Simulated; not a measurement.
ZnH2SO sheet (P1):

```xyz
5
Lattice="3.3803 -0.7836 0.0000 0.8914 3.7432 0.0000 0.0000 0.0000 32.5685" Properties=species:S:1:pos:R:3 pbc="T T T"
Zn   -0.4181    0.7184    9.8565
S     3.2526    1.8194   11.1941
O     1.2629    0.3127    8.8298
H     1.0828   -0.4485    8.2530
H     4.4657    1.5114   11.7314
```

Question: How large are the leading components of χ(2) far below the gap, by density functional theory with PBE, without spin-orbit coupling?

Answer: By program:

```csv
component,"unnamed code, PBE, with local fields (nm·pm/V)"
xxx,6.0
xxy,1.5
xxz,0.2
xyy,1.4
xyz,0.1
xzz,0.1
yyy,1.1
yyz,0.6
zzz,0.1
```

Sizes are given without sign. The space group P1 has no centre of inversion. A semilocal gap that is too small makes χ(2) too large.

Cells made by substitution are models, which may or may not match a known phase.

Run times and hardware (PBE, ZnH2SO, 5 atoms, cutoff 420 eV), all on 4 threads of Intel Xeon Platinum 8488C (Sapphire Rapids), shared host:

| run | k-mesh | wall time |
| --- | --- | --- |
| cell relaxation | 8×8×1 | 97 s |
| SCF and bands | 8×7×1 | 12 s |
| dielectric response | 8×7×1 | 3.1 min |

[Logs are printed without paths, hosts, clocks, repeated set-up lines and the standing remarks that a program may print on its own settings, such as how far it seeks lower states.]
